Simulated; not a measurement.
## SrAl2S4 (Cccm): Ba_Sr, q = −1

Wanted: the geometry of Ba_Sr at charge −1 in SrAl2S4 (Cccm), and the states that it brings. We take a cell of 56 host atoms with 1 Sr taken out and 1 Ba put in.

Program: an electronic-structure code. Level of theory: plane-wave PAW DFT, PBEsol and LDA; relaxation and single points of a defect supercell at fixed charge in a uniform background. Results are calculated unless marked as measured.

## (1) Starting point

The cell holds 56 atoms: 7 Sr, 1 Ba, 16 Al and 32 S. Its edges and angles: a = 14.695 Å, b = 11.978 Å, c = 11.937 Å, α = 75.8°, β = 52.2°, γ = 52.0°. It derives from SrAl2S4 (space group Cccm). Nearest the centre at fractional (0.875, 0.375, 0.125): Ba3 at 0.00 Å, S38 at 3.07 Å, S35 at 3.07 Å, S27 at 3.07 Å, S31 at 3.07 Å, S45 at 3.11 Å, S44 at 3.11 Å, S43 at 3.11 Å. The cell carries charge −1.

The host's dielectric constants go in as inputs: (5.15, 4.65, 4.64) for the electrons alone, (9.32, 8.46, 7.92) with the ions, computed on the host (DFPT, PBEsol).

The cell's shortest repeat is 11.8 Å.

Spin is on, and the cell's moment is fixed at 1 μB.

## (2) Geometry, PBEsol

The atoms start from small random displacements, which break the site symmetry. Forces are taken at the zone centre alone. The cell holds 1 electron more than the neutral one, with a uniform background that keeps it neutral on the whole. The electron count is odd, so at least one spin is unpaired; this run locks the moment at 1 μB.

qm1_M1.relax/input.yaml

```yaml
crystal:
  lattice:
    - [0.0, 10.36681651, 10.41477529]
    - [5.9170856, 0.0, 10.41477529]
    - [5.9170856, 10.36681651, 0.0]
  atoms:
    - { symbol: Sr, position: [0.375, 0.875, 0.125] }
    - { symbol: Sr, position: [0.375, 0.875, 0.625] }
    - { symbol: Sr, position: [0.875, 0.375, 0.125] }
    - { symbol: Sr, position: [0.875, 0.375, 0.625] }
    - { symbol: Sr, position: [0.125, 0.625, 0.375] }
    - { symbol: Sr, position: [0.125, 0.625, 0.875] }
    - { symbol: Sr, position: [0.625, 0.125, 0.375] }
    - { symbol: Sr, position: [0.625, 0.125, 0.875] }
    - { symbol: Al, position: [0.11860937, 0.88139063, 0.11981371] }
    - { symbol: Al, position: [0.11860937, 0.88139063, 0.61981371] }
    - { symbol: Al, position: [0.61860937, 0.38139063, 0.11981371] }
    - { symbol: Al, position: [0.61860937, 0.38139063, 0.61981371] }
    - { symbol: Al, position: [0.38139063, 0.61860937, 0.38018629] }
    - { symbol: Al, position: [0.38139063, 0.61860937, 0.88018629] }
    - { symbol: Al, position: [0.88139063, 0.11860937, 0.38018629] }
    - { symbol: Al, position: [0.88139063, 0.11860937, 0.88018629] }
    - { symbol: Al, position: [0.36981371, 0.13018629, 0.36860937] }
    - { symbol: Al, position: [0.36981371, 0.13018629, 0.86860937] }
    - { symbol: Al, position: [0.86981371, 0.63018629, 0.36860937] }
    - { symbol: Al, position: [0.86981371, 0.63018629, 0.86860937] }
    - { symbol: Al, position: [0.13018629, 0.36981371, 0.13139063] }
    - { symbol: Al, position: [0.13018629, 0.36981371, 0.63139063] }
    - { symbol: Al, position: [0.63018629, 0.86981371, 0.13139063] }
    - { symbol: Al, position: [0.63018629, 0.86981371, 0.63139063] }
    - { symbol: S, position: [0.32363617, 0.67636383, 0.09106716] }
    - { symbol: S, position: [0.32363617, 0.67636383, 0.59106716] }
    - { symbol: S, position: [0.82363617, 0.17636383, 0.09106716] }
    - { symbol: S, position: [0.82363617, 0.17636383, 0.59106716] }
    - { symbol: S, position: [0.17636383, 0.82363617, 0.40893284] }
    - { symbol: S, position: [0.17636383, 0.82363617, 0.90893284] }
    - { symbol: S, position: [0.67636383, 0.32363617, 0.40893284] }
    - { symbol: S, position: [0.67636383, 0.32363617, 0.90893284] }
    - { symbol: S, position: [0.34106716, 0.15893284, 0.07363617] }
    - { symbol: S, position: [0.34106716, 0.15893284, 0.57363617] }
    - { symbol: S, position: [0.84106716, 0.65893284, 0.07363617] }
    - { symbol: S, position: [0.84106716, 0.65893284, 0.57363617] }
    - { symbol: S, position: [0.15893284, 0.34106716, 0.42636383] }
    - { symbol: S, position: [0.15893284, 0.34106716, 0.92636383] }
    - { symbol: S, position: [0.65893284, 0.84106716, 0.42636383] }
    - { symbol: S, position: [0.65893284, 0.84106716, 0.92636383] }
    - { symbol: S, position: [0.41743095, 0.91743095, 0.33256905] }
    - { symbol: S, position: [0.41743095, 0.91743095, 0.83256905] }
    - { symbol: S, position: [0.91743095, 0.41743095, 0.33256905] }
    - { symbol: S, position: [0.91743095, 0.41743095, 0.83256905] }
    - { symbol: S, position: [0.08256905, 0.08256905, 0.16743095] }
    - { symbol: S, position: [0.08256905, 0.08256905, 0.66743095] }
    - { symbol: S, position: [0.58256905, 0.58256905, 0.16743095] }
    - { symbol: S, position: [0.58256905, 0.58256905, 0.66743095] }
    - { symbol: S, position: [0.08256905, 0.58256905, 0.16743095] }
    - { symbol: S, position: [0.08256905, 0.58256905, 0.66743095] }
    - { symbol: S, position: [0.58256905, 0.08256905, 0.16743095] }
    - { symbol: S, position: [0.58256905, 0.08256905, 0.66743095] }
    - { symbol: S, position: [0.41743095, 0.41743095, 0.33256905] }
    - { symbol: S, position: [0.41743095, 0.41743095, 0.83256905] }
    - { symbol: S, position: [0.91743095, 0.91743095, 0.33256905] }
    - { symbol: S, position: [0.91743095, 0.91743095, 0.83256905] }
  supercell: [1, 1, 1]
  defects: [{ substitution: { at: 2, symbol: Ba } }]
total_charge: -1
basis:
  ecutwfc: 420
  xc_grid: 2
hamiltonian:
  xc: pbesol
kpoints:
  mp_grid: { grid: [1, 1, 1] }
magnetization:
  spin_polarized: true
  initial_magnetization: 1
  spin_locking: { lock_magnetization: hard }
scf:
  occupations: { method: fixed }
  max_iter: 60
output:
  forces: true
  charged_corrections: { epsilon: [5.15, 4.65, 4.64], static_epsilon: [9.32, 8.46, 7.92] }
relax:
  f_tol: 0.02
  max_steps: 80
  random_displacement: { seed: 7627 }
checkpoint:
  write: "../qm1_M1.relax.run"
  compress: false
  write_wavefunctions: true
  write_every: 100000
```

Started as:

```sh
> dft run input.yaml --threads 4 --pin off --max-ram 6594MiB --backend cpu --events-out ev --progress --plain --runs-dir out
```

Numbers of over 12 decimals in the logs are rounded to 6 here.

Output:

```text
[... repeated set-up lines and file paths are left out, and long positions are rounded to six places ...]
Engine: dft, aarch64-unknown-linux-gnu
Pseudopotentials: kind: paw
Pseudopotential: Sr, paw, valence charge 10, recommended cutoff 420 eV (normal), Sr.paw
Pseudopotential: Ba, paw, valence charge 10, recommended cutoff 420 eV (normal), Ba.paw
Pseudopotential: Al, paw, valence charge 3, recommended cutoff 420 eV (normal), Al.paw
Pseudopotential: S, paw, valence charge 6, recommended cutoff 420 eV (normal), S.paw
Functional definition: PBEsol
  exchange = pbesol_x
  correlation = pbesol_c
Crystal: 56 atoms, lattice volume = 1277.713 Å³
Basis set: ecut = 420 eV, 24919 PW (Γ), exchange–correlation on 200×162×160 points (8 copies of the dense FFT grid, shifted against one another)
Bands: 217, of which v1, the nominal top of the filled ones, is band 161 counted from 1 (160 counted from 0)
Symmetry: 1 space group operations
k-points: 1
Non-local potential: Sr, projectors of the file, l = 0: 3, l = 1: 2, l = 2: 2
Non-local potential: Ba, projectors of the file, l = 0: 3, l = 1: 2, l = 2: 2, l = 3: 2
Non-local potential: Al, projectors of the file, l = 0: 2, l = 1: 2, l = 2: 1
Non-local potential: S, projectors of the file, l = 0: 2, l = 1: 2, l = 2: 2
PAW form: soft (Blöchl's): semilocal exchange-correlation on the pseudo side does not see the compensation charge
PAW frozen core: Sr, regenerated for the run's functional, and the local potential with it (the file was generated under x = pbe(κ = 0.804, μ = 0.219515), c = pbe(β = 0.066725))
PAW frozen core: Ba, regenerated for the run's functional, and the local potential with it (the file was generated under x = pbe(κ = 0.804, μ = 0.219515), c = pbe(β = 0.066725))
PAW frozen core: Al, regenerated for the run's functional, and the local potential with it (the file was generated under x = pbe(κ = 0.804, μ = 0.219515), c = pbe(β = 0.066725))
PAW frozen core: S, regenerated for the run's functional, and the local potential with it (the file was generated under x = pbe(κ = 0.804, μ = 0.219515), c = pbe(β = 0.066725))
PAW one-centre angular grid: Sr, 110 points (default); XC on 64 Gauss nodes
PAW one-centre angular grid: Ba, 194 points (default); XC on 64 Gauss nodes
PAW one-centre angular grid: Al, 110 points (default); XC on 64 Gauss nodes
PAW one-centre angular grid: S, 110 points (default); XC on 64 Gauss nodes
Initial density: superposition of atomic densities (chi_scale 0.1, normalization cell, long waves kept (reshape's long-wave potential 0.02 eV rms))
Starting moments: Σ|m| = 1 μB on 56 of 56 sites
Initial wavefunctions: pseudopotential atomic-orbital guess
Functional: x = pbesol(κ = 0.804, μ = 0.123457), c = pbesol(β = 0.046)
SCF iter   1: F=—  HF=-67102.157033 eV  |F-HF|=—  |Δ(HF+E_count)|=         —  Δρ=1.82e-2 (↑1.82e-2 ↓1.81e-2)  dr2=3.15e1  dr2_m=1.79e-2  M=1.000 μB ∫|m|=1.004 μB  β_m=0.30  ethr=3.10e-3  ⟨swp⟩=9.0  Hψ=1584  notcnv=0  defer=108
preconditioner: auto → Resta (q_TF=auto, 2.167 Å⁻¹)  ε∞=4.0  [insulator: Δε(μ)=0.421 eV  Ē_g=9.597 eV  n_scr=192 (ndim 8)  ℏωp=16.7 eV  f_vac=0.000  ε∞_Penn≈4.0]
spin=Collinear: Resta preconditioning applied to the charge; magnetization (m = ρ↑ − ρ↓) channel mixes plain (no charge-response kernel on spin).
SCF iter   2: F=—  HF=-67096.383926 eV  |F-HF|=—  |Δ(HF+E_count)|=    5.77e0  Δρ=1.30e-2 (↑1.29e-2 ↓1.30e-2)  dr2=1.55e1  dr2_m=3.84e-3  M=1.000 μB ∫|m|=1.010 μB  β_m=0.65  ethr=3.10e-3  ⟨swp⟩=5.0  Hψ=802  notcnv=0  defer=107
SCF iter   3: F=—  HF=-67090.659835 eV  |F-HF|=—  |Δ(HF+E_count)|=    5.72e0  Δρ=2.57e-3 (↑2.57e-3 ↓2.40e-3)  dr2=6.29e-1  dr2_m=3.45e-3  M=1.000 μB ∫|m|=1.095 μB  β_m=0.68  ethr=3.10e-3  ⟨swp⟩=4.0  Hψ=1141  notcnv=0  defer=108
SCF iter   4: F=—  HF=-67090.603221 eV  |F-HF|=—  |Δ(HF+E_count)|=   5.66e-2  Δρ=1.05e-3 (↑1.05e-3 ↓1.02e-3)  dr2=6.06e-2  dr2_m=2.38e-4  M=1.000 μB ∫|m|=1.123 μB  β_m=0.84  ethr=1.96e-4  ⟨swp⟩=4.0  Hψ=543  notcnv=0  defer=109
SCF iter   5: F=—  HF=-67090.616177 eV  |F-HF|=—  |Δ(HF+E_count)|=   1.30e-2  Δρ=2.62e-4 (↑2.62e-4 ↓2.49e-4)  dr2=9.06e-3  dr2_m=1.56e-5  M=1.000 μB ∫|m|=1.133 μB  β_m=0.85  ethr=1.89e-5  ⟨swp⟩=4.0  Hψ=664  notcnv=0  defer=109
SCF iter   6: F=—  HF=-67090.619695 eV  |F-HF|=—  |Δ(HF+E_count)|=   3.52e-3  Δρ=1.10e-4 (↑1.10e-4 ↓9.79e-5)  dr2=1.52e-3  dr2_m=2.47e-6  M=1.000 μB ∫|m|=1.135 μB  β_m=0.93  ethr=2.82e-6  ⟨swp⟩=3.0  Hψ=584  notcnv=0  defer=109
SCF iter   7: F=—  HF=-67090.621067 eV  |F-HF|=—  |Δ(HF+E_count)|=   1.37e-3  Δρ=6.04e-5 (↑6.04e-5 ↓3.93e-5)  dr2=4.61e-4  dr2_m=4.66e-6  M=1.000 μB ∫|m|=1.135 μB  β_m=0.96  ethr=4.74e-7  ⟨swp⟩=3.0  Hψ=689  notcnv=0  defer=109
SCF iter   8: F=—  HF=-67090.621384 eV  |F-HF|=—  |Δ(HF+E_count)|=   3.17e-4  Δρ=4.07e-5 (↑4.07e-5 ↓1.62e-5)  dr2=1.97e-4  dr2_m=3.10e-6  M=1.000 μB ∫|m|=1.135 μB  β_m=0.98  ethr=1.44e-7  ⟨swp⟩=2.5  Hψ=530  notcnv=0  defer=109
SCF iter   9: F=—  HF=-67090.621483 eV  |F-HF|=—  |Δ(HF+E_count)|=   1.00e-4  Δρ=2.49e-5 (↑2.49e-5 ↓1.19e-5)  dr2=8.47e-5  dr2_m=9.81e-7  M=1.000 μB ∫|m|=1.135 μB  β_m=0.99  ethr=6.14e-8  ⟨swp⟩=3.0  Hψ=633  notcnv=0  defer=109
SCF iter  10: F=—  HF=-67090.621507 eV  |F-HF|=—  |Δ(HF+E_count)|=   2.40e-5  Δρ=1.19e-5 (↑1.19e-5 ↓9.05e-6)  dr2=1.83e-5  dr2_m=9.43e-8  M=1.000 μB ∫|m|=1.135 μB  β_m=1.00  ethr=2.64e-8  ⟨swp⟩=2.5  Hψ=643  notcnv=0  defer=109
SCF iter  11: F=—  HF=-67090.621512 eV  |F-HF|=—  |Δ(HF+E_count)|=   4.96e-6  Δρ=6.61e-6 (↑6.61e-6 ↓4.28e-6)  dr2=6.44e-6  dr2_m=4.41e-8  M=1.000 μB ∫|m|=1.135 μB  β_m=1.00  ethr=3.12e-9  ⟨swp⟩=5.5  Hψ=1297  notcnv=0
SCF iter  12: F=-67090.621515 eV  HF=-67090.621515 eV  |F-HF|=1.05e-7  |Δ(HF+E_count)|=   2.48e-6  Δρ=3.69e-6 (↑3.69e-6 ↓1.93e-6)  dr2=1.65e-6  dr2_m=1.76e-8  M=1.000 μB ∫|m|=1.135 μB  ethr=2.01e-9  ⟨swp⟩=4.5  Hψ=1116  notcnv=0
SCF 1 converged in 12 iterations: F = -67090.621515 eV  dr2 = 1.65e-6
  greatest PAW one-centre occupation: 0.986 electrons in one spin orbital (limit 2), on the Sr atom at site 5 (counted from 0), in its partial waves of l = 0
relax step   1: F+E_penalty+E_count = -67090.62151503 eV  Δ(F+E_penalty+E_count) = +0.000e0 eV  max|allowed force component| = 1.358e0 eV/Å  Δτ_max = 0.0000 Å  (12 SCF iters, dr2 threshold 1.00e-5 eV, accepted)
[... the SCF cycles and remarks between the steps are left out from here to the last step ...]
relax step   2: F+E_penalty+E_count = -67091.51823715 eV  Δ(F+E_penalty+E_count) = -8.967e-1 eV  max|allowed force component| = 7.077e-1 eV/Å  Δτ_max = 0.1933 Å  (5 SCF iters, dr2 threshold 1.00e-4 eV, accepted)
relax step   3: F+E_penalty+E_count = -67091.81131145 eV  Δ(F+E_penalty+E_count) = -2.931e-1 eV  max|allowed force component| = 8.781e-2 eV/Å  Δτ_max = 0.1012 Å  (7 SCF iters, dr2 threshold 3.13e-5 eV, accepted)
relax step   4: F+E_penalty+E_count = -67091.82620336 eV  Δ(F+E_penalty+E_count) = -1.489e-2 eV  max|allowed force component| = 3.976e-2 eV/Å  Δτ_max = 0.0369 Å  (6 SCF iters, dr2 threshold 4.82e-7 eV, accepted)
SCF iter   1: F=—  HF=-67091.826375 eV  |F-HF|=—  |Δ(HF+E_count)|=         —  Δρ=1.39e-4 (↑1.38e-4 ↓1.39e-4)  dr2=8.71e-4  dr2_m=9.38e-7  M=1.000 μB ∫|m|=1.143 μB  β_m=0.30  ethr=3.37e-6  ⟨swp⟩=5.5  Hψ=825  notcnv=0  defer=109
SCF iter   2: F=—  HF=-67091.826338 eV  |F-HF|=—  |Δ(HF+E_count)|=   3.64e-5  Δρ=1.01e-4 (↑1.01e-4 ↓1.01e-4)  dr2=4.58e-4  dr2_m=5.28e-7  M=1.000 μB ∫|m|=1.143 μB  β_m=0.65  ethr=2.71e-7  ⟨swp⟩=1.0  Hψ=450  notcnv=0  defer=108
SCF iter   3: F=—  HF=-67091.826253 eV  |F-HF|=—  |Δ(HF+E_count)|=   8.55e-5  Δρ=1.27e-5 (↑1.27e-5 ↓1.21e-5)  dr2=9.00e-6  dr2_m=3.20e-8  M=1.000 μB ∫|m|=1.143 μB  β_m=0.72  ethr=1.43e-7  ⟨swp⟩=2.0  Hψ=635  notcnv=0  defer=106
SCF iter   4: F=—  HF=-67091.827423 eV  |F-HF|=—  |Δ(HF+E_count)|=   1.17e-3  Δρ=4.01e-6 (↑4.01e-6 ↓3.56e-6)  dr2=1.31e-6  dr2_m=6.01e-9  M=1.000 μB ∫|m|=1.143 μB  β_m=0.82  ethr=2.81e-9  ⟨swp⟩=2.5  Hψ=640  notcnv=0  defer=104
SCF iter   5: F=—  HF=-67091.827423 eV  |F-HF|=—  |Δ(HF+E_count)|=   3.60e-7  Δρ=1.67e-6 (↑1.67e-6 ↓1.17e-6)  dr2=3.60e-7  dr2_m=2.06e-9  M=1.000 μB ∫|m|=1.143 μB  β_m=0.91  ethr=4.09e-10  ⟨swp⟩=2.0  Hψ=529  notcnv=0  defer=104
iter 6 did not close the SCF: its close was put off for a magnetic moment that had not settled (scf_convergence_deferred on its scf_iter line)
SCF iter   6: F=-67091.827423 eV  HF=-67091.827423 eV  |F-HF|=8.02e-9  |Δ(HF+E_count)|=   1.41e-7  Δρ=8.38e-7 (↑8.38e-7 ↓6.46e-7)  dr2=8.43e-8  dr2_m=3.53e-10  M=1.000 μB ∫|m|=1.143 μB  β_m=0.96  ethr=3.12e-11  ⟨swp⟩=5.0  Hψ=1297  notcnv=0
SCF iter   7: F=-67091.827423 eV  HF=-67091.827423 eV  |F-HF|=3.78e-9  |Δ(HF+E_count)|=   4.24e-8  Δρ=4.52e-7 (↑4.52e-7 ↓2.61e-7)  dr2=3.10e-8  dr2_m=2.30e-10  M=1.000 μB ∫|m|=1.143 μB  ethr=2.62e-11  ⟨swp⟩=2.0  Hψ=1247  notcnv=0
SCF 5 converged in 7 iterations: F = -67091.827423 eV  dr2 = 3.10e-8
relax step   5: F+E_penalty+E_count = -67091.82742305 eV  Δ(F+E_penalty+E_count) = -1.220e-3 eV  max|allowed force component| = 3.627e-3 eV/Å  Δτ_max = 0.0114 Å  (7 SCF iters, accepted)
NSCF: frozen V_eff on 1 k-points
the band table was solved once a step of the walk had ended and its energy, with any forces and stress, was formed, with the checks that follow a solve (2366 applications of the Hamiltonian). They found nothing against the state; [...]
SCF converged after 7 iterations
Stability checked in part: among states of this total moment the steps that led to this state did not find it unstable. No probe was made; neither looks for a lower state of another moment (fixed_total_moment; see scf.lower_state_search)
Magnetization: 1.0000 μB (161.0000 up, 160.0000 down)
Absolute magnetization: 1.1459 μB (∫|ρ↑−ρ↓|, with the PAW one-centre terms)
Spin contamination: 0.0007 ħ² per cell (⟨S²⟩ above its minimum at these occupations)
Per-site moments (μB) at R_I (Å): [(0.019549, 1.266239), (0.024956, 1.265750), (0.030537, 1.301360), [... 53 left out ...]
Free energy (F): -67091.827423 eV
Harris-Foulkes:  -67091.827423 eV  (|F-HF|=3.78e-9)
Internal energy: -67091.827423 eV  (E = F + TS)
E sigma→0 (E₀):  -67091.827423 eV
Fermi energy:    8.143235 (↑ 8.143235, ↓ 4.462953) eV
--- Per-component energies (eV) ---
  E_band       = -911.573678
  E_kinetic    = 5726.274671
  E_local      = -9856.466542  (includes V_loc(G=0)·N_el)
  E_nonlocal   = 2558.196768
  E_hartree    = 2889.901923
  E_xc         = -5107.606030
  E_vxc        = -4571.433111  (∫ρ·V_xc dr)
  E_paw        = -49624.112807  (= ΣΔE_a)
  E_vpaw       = -547.948863  (= ΣTr[D̂ρ^β])
  E_aug_tail   = -0.000001  (compensation charges beyond the density's cutoff)
  E_ewald      = -13681.395873
  E_core_change = 3.380467  (= ΣΔE_core)
  E_smearing   = -0.000000  (= −TS)
  E_closure    = -0.000000  (closes the sum)
  E_deformation_potential = -12.415669  (in the stress; not in F)
  Σ components = -67091.827423   (vs F -67091.827423, Δ=0.00e0)
--- Forces (eV/Å), atoms counted from 1 ---
  atom   1  Sr     0.00020877     0.00029882    -0.00130475
  atom   2  Sr    -0.00020634    -0.00037807     0.00244503
  atom   3  Ba     0.00052678     0.00074367    -0.00083832
  [... 17 atoms left out ...]
  atom  21  Al     0.00034340    -0.00120204     0.00319980
  [... 5 atoms left out ...]
  atom  27  S      0.00037761    -0.00060262    -0.00106642
  [... 3 atoms left out ...]
  atom  31  S     -0.00171410    -0.00000487     0.00118514
  [... 3 atoms left out ...]
  atom  35  S      0.00022568    -0.00010762     0.00063123
  [... 2 atoms left out ...]
  atom  38  S      0.00067715     0.00156202    -0.00065211
  [... 4 atoms left out ...]
  atom  43  S     -0.00050208     0.00052225    -0.00061956
  atom  44  S      0.00039892    -0.00144263     0.00039593
  atom  45  S     -0.00137758    -0.00027935    -0.00019449
  [... 1 atom left out ...]
  atom  47  S      0.00034570    -0.00352569     0.00066903
  [... 9 atoms left out ...]
  max |Σ_I F_I| component: 7.87e-6 eV/Å
--- Charged-cell corrections in eV (Makov–Payne, q = -1.000 e, ε = [9.320, 8.460, 7.920]) ---
  F (periodic)     = -67091.827423  (uncorrected; the corrections below are reported, never added to it)
  E_corr1          = +0.223219  (monopole, q²α_M/2ε̄L, of the cell on which ε is isotropic)
  F Makov-Payne    = -67091.604204  (F + E_corr1; no measured alignment; for a localised charge, not one spread in a band: unchecked)
  no potential alignment in this run, which stands beside a crystal: run the host's input off dft write-host-input, and read the two finished runs by dft place-levels (neither reads a slab, a wire or a sheet, whose cell leaves a vacuum)
--- Band table (eV) ---
  k-point 0 ↑: bands = ["-28.9387", "-28.9381", "-28.9135", "-28.9127", [... 209 left out ...] "10.6749", "10.7074", "10.7292", "10.7799"]
  k-point 0 ↓: bands = ["-28.9281", "-28.9275", "-28.9016", "-28.9009", [... 209 left out ...] "10.7458", "10.7593", "10.7594", "10.8576"]
--- Relaxed structure (5 steps of the walk, 5 accepted, 0 SCFs on fresh bases) ---
  F+E_penalty+E_count = -67091.82742305 eV   max|allowed force component| = 3.627e-3 eV/Å
  atoms:
    - { symbol: Sr, position: [0.374441, 0.875041, 0.125047] }
    - { symbol: Sr, position: [0.374578, 0.875255, 0.624884] }
    - { symbol: Ba, position: [0.874677, 0.375257, 0.124784] }
    [... 17 atoms left out ...]
    - { symbol: Al, position: [0.132578, 0.371115, 0.129854] }
    [... 5 atoms left out ...]
    - { symbol: S, position: [0.819167, 0.173164, 0.092404] }
    [... 3 atoms left out ...]
    - { symbol: S, position: [0.672453, 0.319811, 0.414877] }
    [... 3 atoms left out ...]
    - { symbol: S, position: [0.842240, 0.665275, 0.069323] }
    [... 2 atoms left out ...]
    - { symbol: S, position: [0.164672, 0.342892, 0.922654] }
    [... 4 atoms left out ...]
    - { symbol: S, position: [0.921757, 0.416365, 0.333689] }
    - { symbol: S, position: [0.915623, 0.422458, 0.827772] }
    - { symbol: S, position: [0.083479, 0.078248, 0.172068] }
    [... 1 atom left out ...]
    - { symbol: S, position: [0.577608, 0.584116, 0.165926] }
    [... 9 atoms left out ...]
```

Wall time 57 s (4 threads of Arm Neoverse V2, shared host); peak memory 2 GiB; 3.7 min of CPU time.

The steps of the relaxation:

```csv
step,energy less that of the first step (eV),largest force component (eV/Å)
1,0.0000,1.3582
2,-0.8967,0.7077
3,-1.1898,0.0878
4,-1.2047,0.0398
5,-1.2059,0.0036
```

The atoms that moved most (Å, from the sites as typed, ahead of the random displacement, the mean shift of all atoms taken out):

```csv
atom,dx,dy,dz,length
S38,-0.012,0.027,0.080,0.085
S31,0.012,0.027,-0.080,0.085
S35,0.011,-0.027,0.079,0.084
S27,-0.012,-0.027,-0.079,0.084
S45,0.001,0.063,-0.035,0.072
S44,0.001,-0.063,0.034,0.072
S43,0.000,0.062,0.035,0.071
S47,0.000,-0.061,-0.035,0.070
```

The largest force component ends at 0.0036 eV/Å, within the tolerance of 0.02 eV/Å. The energy fell by 1.21 eV, counted from the randomly displaced start.

Neighbours of Ba3 at the end:

```csv
atom,distance (Å)
S27,3.155
S35,3.155
S38,3.155
S31,3.156
S47,3.174
S43,3.174
S44,3.174
S45,3.174
```

[end of part 1 of 3]

[Logs are printed without paths, hosts, clocks, repeated set-up lines and the standing remarks that a program may print on its own settings, such as how far it seeks lower states.]

[Hosts, paths, dates, database ids (printed as entryN), source tags and the programs' standing remarks are cut or masked in the printed files.]

[A defect's name tells the site on which it was built; relaxed atoms can leave that site.]

[For some hosts the program warned that the k-mesh of the response run may be too coarse for force constants and the static dielectric constant; such warnings are not shown here.]
